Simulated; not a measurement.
# InP: optical spectrum from first principles

Aim: the dielectric function of InP, and the optical constants that follow from it. The cell comes from an older database entry, whose edges can differ from later determinations, mostly by under a per cent.

Calculated with an electronic-structure code; DFT, PBE, plane-wave PAW, default files, scalar-relativistic, independent-particle optical response without local fields.

The database entry behind the starting cell differs from later determinations by our own check (0.1 to 0.3 % short, probably kX units), so it need not match the best structure at ambient conditions.

## (1) The structure

Symmetry: F-43m, No. 216, cubic system. The conventional cell has a = 5.861 Å, b = 5.861 Å, c = 5.861 Å, α = 90.00°, β = 90.00°, γ = 90.00°. Nearest to In lie 4 P at 2.54 Å. P has 4 In at 2.54 Å nearest. Farther neighbours are not listed.

## (2) Ground state and bands

First the ground state: is it a metal or has it a gap?

This step: DFT, PBE, plane-wave PAW, default files, scalar-relativistic, ground state.

input.yaml reads:

```yaml
crystal:
  lattice:
    - [0.0, 2.9305, 2.9305]
    - [2.9305, 0.0, 2.9305]
    - [2.9305, 2.9305, 0.0]
  atoms:
    - { symbol: In, position: [0.0, 0.0, 0.0] }
    - { symbol: P, position: [0.75, 0.75, 0.75] }
kpoints:
  mp_grid: { grid: [7, 7, 7] }
  band_path:
    path:
      - [[0.0, 0.0, 0.0], [0.5, 0.0, 0.5], [0.5, 0.25, 0.75], [0.375, 0.375, 0.75], [0.0, 0.0, 0.0], [0.5, 0.5, 0.5], [0.625, 0.25, 0.625], [0.5, 0.25, 0.75], [0.5, 0.5, 0.5], [0.375, 0.375, 0.75]]
      - [[0.625, 0.25, 0.625], [0.5, 0.0, 0.5]]
    npoints: 5
scf:
  occupations: { method: fermi_dirac, width: 0.05 }
  n_extra_bands: 6
hamiltonian:
  xc: pbe
  pseudopotentials: { kind: paw }
output:
  forces: true
  stress: true
  populations: true
  write_bands: true
```

Launch:

```
$ dft run input.yaml --threads 4 --pin off --max-ram 8192MiB --backend cpu --events-out ev --progress --plain --runs-dir out
```

Numbers of over 12 decimals in the logs are rounded to 6 here.

Log:

```text
scf.n_extra_bands = 6 over 9 filled bands (N_el = 18.0): the run solves 15 bands
Engine: dft, x86_64-unknown-linux-gnu
Pseudopotentials: kind: paw
Pseudopotential: In, paw, valence charge 13, recommended cutoff 420 eV (normal), In.paw
Pseudopotential: P, paw, valence charge 5, recommended cutoff 420 eV (normal), P.paw
Functional definition: PBE
  parameter kappa = 0.804
  parameter beta = 0.066725
  exchange = pbe_x(kappa = kappa, mu = beta*pi^2/3)
  correlation = pbe_c(beta = beta)
Crystal: 2 atoms, lattice volume = 50.333 Å³
Basis set: ecut = 420 eV, 941 PW (Γ), exchange–correlation on 60×60×60 points (8 copies of the dense FFT grid, shifted against one another)
Bands: 15, of which v1, the nominal top of the filled ones, is band 9 counted from 1 (8 counted from 0)
Symmetry: 24 space group operations
Space group: F-43m (ITA 216), of the structure as read, at distance tolerance 3.7e-5 Å
k-points: 20 of 343 (time reversal used)
Non-local potential: In, projectors of the file, l = 0: 2, l = 1: 2, l = 2: 2, l = 3: 2
Non-local potential: P, projectors of the file, l = 0: 2, l = 1: 2, l = 2: 2
PAW form: soft (Blöchl's): semilocal exchange-correlation on the pseudo side does not see the compensation charge
PAW one-centre angular grid: In, 590 points (default); XC on 64 Gauss nodes
PAW one-centre angular grid: P, 110 points (default); XC on 64 Gauss nodes
Initial density: superposition of atomic densities (neutral atoms: chi_scale 0, normalization atom), corrected by the library's trained network
Initial wavefunctions: pseudopotential atomic-orbital guess
Functional: x = pbe(κ = 0.804, μ = 0.219515), c = pbe(β = 0.066725)
SCF iter   1: F=—  HF=-6353.980142 eV  |F-HF|=—  |Δ(HF+E_count)|=         —  Δρ=2.08e-3  dr2=4.21e-3  ethr=1.77e-3  ⟨swp⟩=6.4  Hψ=1922  notcnv=0
preconditioner: auto → none  [insulator: Δε(μ)=0.702 eV  Ē_g=16.274 eV  σ=0.050 eV  W_gap=1.00  n_scr=14 (ndim 8)  ℏωp=22.2 eV  f_vac=0.021  D(μ)=0.00/eV (n_scr^D=0)  ε∞_Penn≈2.9]
SCF iter   2: F=—  HF=-6353.978466 eV  |F-HF|=—  |Δ(HF+E_count)|=   1.68e-3  Δρ=1.52e-3  dr2=1.14e-3  ethr=2.34e-5  ⟨swp⟩=2.0  Hψ=709  notcnv=0  defer=24
SCF iter   3: F=—  HF=-6353.978087 eV  |F-HF|=—  |Δ(HF+E_count)|=   3.79e-4  Δρ=5.06e-4  dr2=1.18e-4  ethr=6.35e-6  ⟨swp⟩=2.2  Hψ=443  notcnv=0  defer=24
SCF iter   4: F=—  HF=-6353.978124 eV  |F-HF|=—  |Δ(HF+E_count)|=   3.72e-5  Δρ=2.49e-4  dr2=2.32e-5  ethr=6.55e-7  ⟨swp⟩=2.0  Hψ=453  notcnv=0  defer=24
SCF iter   5: F=—  HF=-6353.978113 eV  |F-HF|=—  |Δ(HF+E_count)|=   1.06e-5  Δρ=4.98e-5  dr2=1.54e-6  ethr=1.29e-7  ⟨swp⟩=2.0  Hψ=449  notcnv=0  defer=24
SCF iter   6: F=—  HF=-6353.978114 eV  |F-HF|=—  |Δ(HF+E_count)|=   3.57e-7  Δρ=2.23e-5  dr2=1.90e-7  ethr=8.57e-9  ⟨swp⟩=2.9  Hψ=476  notcnv=0  defer=24
SCF iter   7: F=-6353.978114 eV  HF=-6353.978114 eV  |F-HF|=1.09e-10  |Δ(HF+E_count)|=   5.76e-8  Δρ=1.14e-6  dr2=4.42e-10  ethr=5.56e-10  ⟨swp⟩=9.6  Hψ=1571  notcnv=0
SCF 1 converged in 7 iterations: F = -6353.978114 eV  dr2 = 4.42e-10
  greatest PAW one-centre occupation: 0.981 electrons in one spin orbital (limit 2), on the In atom at site 0 (counted from 0), in its partial waves of l = 2
NSCF: frozen V_eff on 52 k-points
SCF converged after 7 iterations
Free energy (F): -6353.978114 eV
Harris-Foulkes:  -6353.978114 eV  (|F-HF|=1.09e-10)
Internal energy: -6353.978107 eV  (E = F + TS)
E sigma→0 (E₀):  -6353.978110 eV
Entropy (-TS):   -0.000007 eV (-0.003 meV/atom)
Fermi energy:    7.384359 eV
--- Per-component energies (eV) ---
  E_band       = -52.076864
  E_kinetic    = 313.800539
  E_local      = -1398.268982  (includes V_loc(G=0)·N_el)
  E_nonlocal   = 401.497440
  E_hartree    = 551.633883
  E_xc         = -276.703110
  E_vxc        = -160.009188  (∫ρ·V_xc dr)
  E_paw        = -4725.229620  (= ΣΔE_a)
  E_vpaw       = -312.363986  (= ΣTr[D̂ρ^β])
  E_aug_tail   = 0.000030  (compensation charges beyond the density's cutoff)
  E_ewald      = -1220.708286
  E_smearing   = -0.000007  (= −TS)
  E_closure    = -0.000000  (closes the sum)
  Σ components = -6353.978114   (vs F -6353.978114, Δ=0.00e0)
--- Forces (eV/Å), atoms counted from 1 ---
  atom   1  In    -0.00000000     0.00000000    -0.00000000
  atom   2  P      0.00000000    -0.00000000    -0.00000000
  max |Σ_I F_I| component: 7.40e-17 eV/Å
--- Stress (GPa, compression-positive) ---
        3.332923      -0.000000      -0.000000
       -0.000000       3.332923       0.000000
       -0.000000       0.000000       3.332923
  P = ⅓ Tr σ = 3.3329 GPa (33.329 kbar)
--- Band table (eV; the first three rows and the last of 20) ---
  k-point 0: bands = [... 5 lower, -4.5189, 6.9981, 6.9981, 6.9981, 7.7129, 11.0863, 11.0863, 11.0863, ... 2 higher]
  k-point 1: bands = [... 5 lower, -4.2869, 5.1858, 6.7632, 6.7632, 8.7348, 11.3313, 11.4321, 11.4321, ... 2 higher]
  k-point 2: bands = [... 5 lower, -3.6567, 3.0537, 6.3400, 6.3400, 8.7392, 11.8418, 11.8418, 12.7336, ... 2 higher]
  k-point 19: bands = [... 5 lower, -2.1352, 1.4362, 3.7492, 4.6444, 10.4256, 11.6957, 12.8855, 13.7816, ... 2 higher]
--- Löwdin populations: 2 sites ---
  site symbol       q [e]
     0     In     12.6943
     1      P      5.2618
  spilling = 0.002442 (of n_electrons = 18.000000)
```

Wall time 2.5 s (4 threads of Intel Xeon at 2.50GHz (Skylake/Cascade Lake), shared host); peak memory 0.36 GiB; 7.3 s of CPU time.

This step gave:

```
free energy                  : -6353.9781 eV
Fermi energy                 : 7.384 eV
gap by band count            : 0.7148 eV
electrons                    : 18
symmetry operations          : 24
pressure                     : 3.333 GPa
volume                       : 50.33 Å³
gap on the path              : 0.7148 eV
least direct gap on the path : 0.7148 eV
```

There is a gap, 0.71 eV on the path, so no carriers' term is needed. The cell is left with a pressure of 3.3 GPa, as it stands unrelaxed at this level.

Electronic bands along the path, in eV, zero at the Fermi level; v1 is the highest filled band, c1 the lowest empty one:

| point | v4 | v3 | v2 | v1 | c1 | c2 | c3 | c4 |
| --- | --- | --- | --- | --- | --- | --- | --- | --- |
| Γ | -11.90 | -0.39 | -0.39 | -0.39 | 0.33 | 3.70 | 3.70 | 3.70 |
| 0.40 of the way | -11.31 | -3.01 | -1.44 | -1.44 | 2.42 | 2.62 | 5.32 | 5.32 |
| X | -9.53 | -6.13 | -2.71 | -2.71 | 1.38 | 1.88 | 8.82 | 9.20 |
| 0.60 of the way | -9.47 | -6.04 | -3.13 | -3.12 | 2.65 | 3.02 | 6.75 | 6.95 |
| W | -9.45 | -5.98 | -3.34 | -3.30 | 3.90 | 3.99 | 5.18 | 5.82 |
| 0.40 of the way | -9.48 | -5.98 | -3.55 | -2.89 | 3.03 | 4.04 | 5.76 | 6.34 |
| K | -9.54 | -5.99 | -3.69 | -2.33 | 1.98 | 4.00 | 7.12 | 7.15 |
| 0.40 of the way | -10.55 | -4.80 | -2.91 | -1.22 | 2.61 | 4.68 | 4.82 | 4.97 |
| Γ | -11.90 | -0.39 | -0.39 | -0.39 | 0.33 | 3.70 | 3.70 | 3.70 |
| 0.40 of the way | -11.46 | -3.08 | -0.79 | -0.79 | 1.45 | 4.26 | 4.26 | 4.40 |
| L | -10.18 | -6.12 | -1.36 | -1.36 | 1.12 | 4.42 | 4.42 | 6.72 |
| 0.40 of the way | -10.02 | -6.00 | -2.51 | -1.64 | 2.13 | 4.04 | 5.07 | 6.75 |
| U | -9.54 | -5.99 | -3.69 | -2.33 | 1.98 | 4.00 | 7.12 | 7.15 |
| 0.40 of the way | -9.51 | -5.99 | -3.63 | -2.62 | 2.50 | 4.03 | 6.26 | 6.73 |
| W | -9.45 | -5.98 | -3.34 | -3.30 | 3.90 | 3.99 | 5.18 | 5.82 |
| 0.60 of the way | -9.97 | -5.98 | -2.71 | -1.79 | 2.42 | 3.86 | 5.27 | 6.76 |
| L | -10.18 | -6.12 | -1.36 | -1.36 | 1.12 | 4.42 | 4.42 | 6.72 |
| 0.60 of the way | -9.84 | -5.92 | -3.21 | -1.90 | 2.32 | 4.30 | 5.75 | 6.41 |
| K | -9.54 | -5.99 | -3.69 | -2.33 | 1.98 | 4.00 | 7.12 | 7.15 |
| jump to U | -9.54 | -5.99 | -3.69 | -2.33 | 1.98 | 4.00 | 7.12 | 7.15 |
| 0.60 of the way | -9.51 | -6.11 | -3.00 | -2.64 | 1.59 | 2.26 | 8.21 | 8.55 |
| X | -9.53 | -6.13 | -2.71 | -2.71 | 1.38 | 1.88 | 8.82 | 9.20 |

The electronic bands as a text plot (rows in eV, shown from -8.4 to 6.3 only):

```
    6.0 |            +++  ++                 +  +++        +
    5.4 |   +         +               ++         ++ +++
    4.8 |                 ++++++           ++      +   + ++
    4.2 | ++          ++++    +++  +++++++++++++++++   +++++++
    3.6 |+           ++         +++++            + ++++       +
    3.0 | ++        +  +                            +
    2.3 |   +++++  ++   + ++++++            +++ +    ++   +++  +
    1.7 | ++ +++++++     +           +     +   +       + +   ++++
    1.1 |        +              +  ++ +++++             +
    0.5 |+                       ++
   -0.1 |*                       **
   -0.7 | **                  ***  ***
   -1.3 | ***               **     ** *******          ****
   -1.9 |    **           **  ***          * **      *** * **
   -2.6 |      ****     **                  *  **  ****   *  ****
   -3.2 |   *      *****    ****     *       *   ** *      *   *
   -3.8 |              *****                  ***  *        ***
   -4.4 |    **                       **
   -5.0 |                   **
   -5.6 |      **         **            *    **    **      **
   -6.2 |        *********               ****  ****  ******  ****
   -6.9 |
   -7.5 |
   -8.1 |
         Γ       X    W  K        Γ      L     U  W     L   K|U X
```

## (3) Spectrum

With the density converged, the vertical transitions are summed over the zone.

This step: DFT, PBE, plane-wave PAW, default files, scalar-relativistic, independent-particle optical response without local fields.

input.yaml, the sections that differ from step 2:

```yaml
kpoints:
  mp_grid: { grid: [7, 7, 7] }
scf:
  occupations: { method: fixed }
output:
  optics:
    e_range: [0, 14]
    de: 0.05
    sigma: 0.1
    nscf_kmesh: { grid: [8, 8, 8] }
    bands: { spectra_wanted_up_to: 14 }
# crystal, hamiltonian: as in step 2
```

Log:

```text
[...]
Crystal: 2 atoms, lattice volume = 50.333 Å³
Basis set: ecut = 420 eV, 941 PW (Γ)
Bands: 13, of which v1, the nominal top of the filled ones, is band 9 counted from 1 (8 counted from 0)
[... 1 set-up line as in the run before ...]
[...]
k-points: 20 of 343 (time reversal used)
[...]
SCF iter   1: F=—  HF=-6353.980297 eV  |F-HF|=—  |Δ(HF+E_count)|=         —  Δρ=1.89e-3  dr2=3.77e-3  ethr=1.77e-3  ⟨swp⟩=5.1  Hψ=1380  notcnv=0  defer=35
[...]
SCF iter   8: F=-6353.978111 eV  HF=-6353.978111 eV  |F-HF|=7.28e-12  |Δ(HF+E_count)|=  3.77e-10  Δρ=1.70e-7  dr2=9.81e-12  ethr=1.00e-12  ⟨swp⟩=6.2  Hψ=1563  notcnv=0
SCF 1 converged in 8 iterations: F = -6353.978111 eV  dr2 = 9.81e-12
[...]
NSCF: frozen V_eff on 29 k-points
output.optics: what the bands over the 27 summed would add to eps1, eps2 and the energy-loss function is held between a lower and an upper bound (9 Lanczos steps). eps1, eps2 and their loss function (loss_summed_bands) are given on every row as the summed bands alone make them. Along an axis, on a row where the two bounds hold the loss function to about 1 % of the greater of itself and 0.5 % of |1/eps|, its cell (loss_completed) is given, with the completed eps1 and eps2 that it is formed of (a cell that is left empty reads nan in the table and null in the record). The two bounds hold it so along every axis on all 281 rows up to 14.000 eV. [rest of the remark cut]
SCF converged after 8 iterations
Free energy (F): -6353.978111 eV
[...]
Internal energy: -6353.978111 eV  (E = F + TS)
E sigma→0 (E₀):  -6353.978111 eV
Fermi energy:    6.998129 eV
[...]
--- Band table (eV; the first three rows and the last of 20) ---
  k-point 0: bands = [... 5 lower, -4.5189, 6.9981, 6.9981, 6.9981, 7.7129, 11.0863, 11.0863, 11.0863]
  k-point 1: bands = [... 5 lower, -4.2869, 5.1858, 6.7632, 6.7632, 8.7348, 11.3313, 11.4321, 11.4321]
  k-point 2: bands = [... 5 lower, -3.6567, 3.0537, 6.3400, 6.3400, 8.7392, 11.8418, 11.8418, 12.7336]
  k-point 19: bands = [... 5 lower, -2.1352, 1.4362, 3.7492, 4.6444, 10.4256, 11.6957, 12.8855, 13.7816]
```

Run time: 9.9 s. Hardware: 4 threads; peak memory 0.55 GiB; 35 s of CPU time.

This step gave:

| Item | Value |
| --- | --- |
| electronic dielectric constant ε∞, mean over x, y and z (by symmetry where fewer were run) | 11.40 |
| absorption onset, first axis (α over 10⁴ cm⁻¹, or the direct gap if that lies higher) | 0.8228 eV |
| main peak of Im epsilon, first axis | 4.297 eV |
| photocurrent from vertical transitions in a film 500 nm thick on a perfect mirror (two passes), AM1.5G, no front reflection, all carriers collected | 54.07 mA/cm² |
| least direct gap on the mesh | 0.7148 eV |
| bands summed | 27 |
| spectra valid up to | 22.53 eV |
| program's estimate of the k-sum error in Im epsilon | 0.31 % |
| electrons in the f-sum | 10.57 |

The Im ε, any direction has structure finer than the step of the table below, so its rows give means over 0.5 eV, whole bins alone (the curve runs from 0 to 14 eV). Peaks (eV: height): 2.55: 12.6, 4.30: 32.4, 5.60: 12.7.

Im ε, any direction against photon energy; means over each step:

photon energy (eV), Im ε, any direction and a bar:
```
      0.5        0.1 
      1.0        1.3 ##
      1.5        2.0 ###
      2.0        3.3 #####
      2.5       10.1 ##############
      3.0       10.0 ##############
      3.5        8.6 ############
      4.0       17.9 #########################
      4.5       21.3 ##############################
      5.0       11.0 ################
      5.5       10.6 ###############
      6.0        8.2 ###########
      6.5        5.3 #######
      7.0        3.8 #####
      7.5        3.0 ####
      8.0        2.4 ###
      8.5        2.1 ###
      9.0        1.4 ##
      9.5        1.4 ##
     10.0        1.1 ##
     10.5        0.8 #
     11.0        0.6 #
     11.5        0.6 #
     12.0        0.5 #
     12.5        0.5 #
     13.0        0.4 
     13.5        0.3
```

The Re ε, any direction by photon energy:

| photon energy (eV) | Re ε, any direction |
| --- | --- |
| 0.0 | 11.4 |
| 0.5 | 11.8 |
| 1.0 | 12.6 |
| 1.5 | 13.0 |
| 2.0 | 14.9 |
| 2.5 | 16.5 |
| 3.0 | 9.55 |
| 3.5 | 10.7 |
| 4.0 | 17.8 |
| 4.5 | -6.97 |
| 5.0 | -4.53 |
| 5.5 | -0.451 |
| 6.0 | -5.62 |
| 6.5 | -4.94 |
| 7.0 | -3.98 |
| 7.5 | -3.20 |
| 8.0 | -2.57 |
| 8.5 | -2.52 |
| 9.0 | -2.01 |
| 9.5 | -1.64 |
| 10.0 | -1.51 |
| 10.5 | -1.26 |
| 11.0 | -0.928 |
| 11.5 | -0.747 |
| 12.0 | -0.498 |
| 12.5 | -0.359 |
| 13.0 | -0.299 |
| 13.5 | -0.168 |
| 14.0 | 0.00775 |

The reflectivity at normal incidence, any direction has structure finer than the step of the table below, so its rows give means over 0.5 eV, whole bins alone (the curve runs from 0 to 14 eV). Peaks (eV: height): 2.50: 42.6, 4.40: 62.7, 6.50: 58.9, 8.90: 59.0, 10.80: 57.5, 13.25: 43.4.

The reflectivity at normal incidence, any direction by photon energy; means over each step:

| photon energy (eV) | reflectivity at normal incidence, any direction (%) |
| --- | --- |
| 0.5 | 30.3 |
| 1.0 | 31.6 |
| 1.5 | 32.5 |
| 2.0 | 35.5 |
| 2.5 | 41.0 |
| 3.0 | 37.0 |
| 3.5 | 35.9 |
| 4.0 | 47.2 |
| 4.5 | 59.1 |
| 5.0 | 53.2 |
| 5.5 | 48.0 |
| 6.0 | 57.7 |
| 6.5 | 58.8 |
| 7.0 | 57.9 |
| 7.5 | 56.1 |
| 8.0 | 54.0 |
| 8.5 | 55.5 |
| 9.0 | 56.7 |
| 9.5 | 51.5 |
| 10.0 | 53.5 |
| 10.5 | 56.3 |
| 11.0 | 55.1 |
| 11.5 | 51.4 |
| 12.0 | 47.1 |
| 12.5 | 41.0 |
| 13.0 | 39.9 |
| 13.5 | 41.0 |

Loss function −Im 1/ε at q → 0, any direction against energy loss; read off at these points:

energy loss (eV), loss function −Im 1/ε at q → 0, any direction and a bar:
```
      0.5       0.00 
      1.0       0.01 
      1.5       0.01 
      2.0       0.01 
      2.5       0.03 
      3.0       0.05 
      3.5       0.05 
      4.0       0.03 
      4.5       0.05 
      5.0       0.08 #
      5.5       0.09 #
      6.0       0.08 #
      6.5       0.10 #
      7.0       0.13 #
      7.5       0.16 #
      8.0       0.19 #
      8.5       0.19 #
      9.0       0.23 #
      9.5       0.30 ##
     10.0       0.32 ##
     10.5       0.37 ##
     11.0       0.49 ###
     11.5       0.64 ####
     12.0       1.00 ######
     12.5       1.36 #########
     13.0       1.57 ##########
     13.5       2.67 #################
     14.0       4.71 ##############################
```

Values under 1 per cm are given as 1. The absorption coefficient, any direction by photon energy:

| photon energy (eV) | absorption coefficient, any direction (1/cm) |
| --- | --- |
| 0.0 | 1 |
| 0.5 | 4.28 |
| 1.0 | 19336 |
| 1.5 | 42165 |
| 2.0 | 82643 |
| 2.5 | 3.5e5 |
| 3.0 | 4.4e5 |
| 3.5 | 4.3e5 |
| 4.0 | 7.8e5 |
| 4.5 | 1.7e6 |
| 5.0 | 1.4e6 |
| 5.5 | 1.3e6 |
| 6.0 | 1.7e6 |
| 6.5 | 1.6e6 |
| 7.0 | 1.5e6 |
| 7.5 | 1.5e6 |
| 8.0 | 1.4e6 |
| 8.5 | 1.5e6 |
| 9.0 | 1.4e6 |
| 9.5 | 1.3e6 |
| 10.0 | 1.3e6 |
| 10.5 | 1.3e6 |
| 11.0 | 1.1e6 |
| 11.5 | 1.1e6 |
| 12.0 | 9.3e5 |
| 12.5 | 8.7e5 |
| 13.0 | 8.4e5 |
| 13.5 | 6.7e5 |
| 14.0 | 4.5e5 |

Optical constants at common wavelengths, from n + ik = √ε:

| wavelength (nm) | n | k | R (%) | 1/α |
| --- | --- | --- | --- | --- |
| 1550 | 3.57 | 0.107 | 31.6 | 1.2 µm |
| 800 | 3.64 | 0.284 | 32.6 | 224 nm |
| 633 | 3.85 | 0.391 | 34.9 | 129 nm |
| 532 | 4.30 | 0.744 | 39.9 | 57 nm |
| 450 | 3.64 | 1.568 | 39.3 | 23 nm |
| 405 | 3.39 | 1.425 | 36.4 | 23 nm |
| 308 | 4.64 | 2.054 | 48.5 | 12 nm |

Rows near the edge hang on the gap, which this functional as a rule makes too small, and phonon-assisted absorption is left out.

In reflection the computed colour is grey: x = 0.301, y = 0.329, luminous reflectivity 38 %.

The f-sum over the summed bands holds 10.6 of the cell's 18 electrons outside the frozen cores, 10 of which lie in bands more than 12 eV below the Fermi level, whose transitions come at higher energies. Up to 14 eV the strength has a mean oscillator energy of 4.4 eV, close to the main peak.

## (4) Results

```yaml
gap_on_the_path: 0.715 eV
least_direct_gap_on_the_path: 0.715 eV
electronic_dielectric_constant_eps_infinity_mean_over_x_y_and_z_by_symmetry_where_fewer_were_run_independent_particles: 11.4
absorption_onset_first_axis_alpha_over_1e4_cm_minus1_or_the_direct_gap_if_that_lies_higher: 0.823 eV
main_peak_of_im_epsilon_first_axis: 4.30 eV
photocurrent_from_vertical_transitions_in_a_film_500_nm_thick_on_a_perfect_mirror_two_passes_am1p5g_no_front_reflection_all_carriers_collected: 54.1 mA/cm²
```

What this shows: At this level (PBE, independent particles) InP has ε∞ = 11.4 and n = 3.57 at 1550 nm; absorption sets in near 0.8 eV, and Im ε peaks at 4.3 eV. The gap on the path is direct, 0.71 eV. The absorption coefficient passes 10⁴ cm⁻¹ at 0.82 eV, in the infrared, so it absorbs across the visible. Distinct maxima of Im ε, read by a parabola through the highest points, lie at 2.57 eV (13), 4.30 eV (32) and 5.62 eV (13). The f-sum over the summed bands holds 10.6 of the cell's 18 electrons outside the frozen cores, 10 of which lie in bands more than 12 eV below the Fermi level, whose transitions come at higher energies. Up to 14 eV the strength has a mean oscillator energy of 4.4 eV, close to the main peak. In reflection the computed colour is grey: x = 0.301, y = 0.329, luminous reflectivity 38 %. Excitons and phonon-assisted transitions are missing, and so are local fields; PBE gaps are as a rule too small, which pulls the onset down and ε∞ up. In the base run ε includes the program's bounded estimate of what the bands above those summed add. Spin-orbit coupling is left out although heavy atoms are present.

[Logs are printed without paths, hosts, clocks, repeated set-up lines and the standing remarks that a program may print on its own settings, such as how far it seeks lower states.]

[Hosts, paths, dates, database ids (printed as entryN), source tags and the programs' standing remarks are cut or masked in the printed files.]
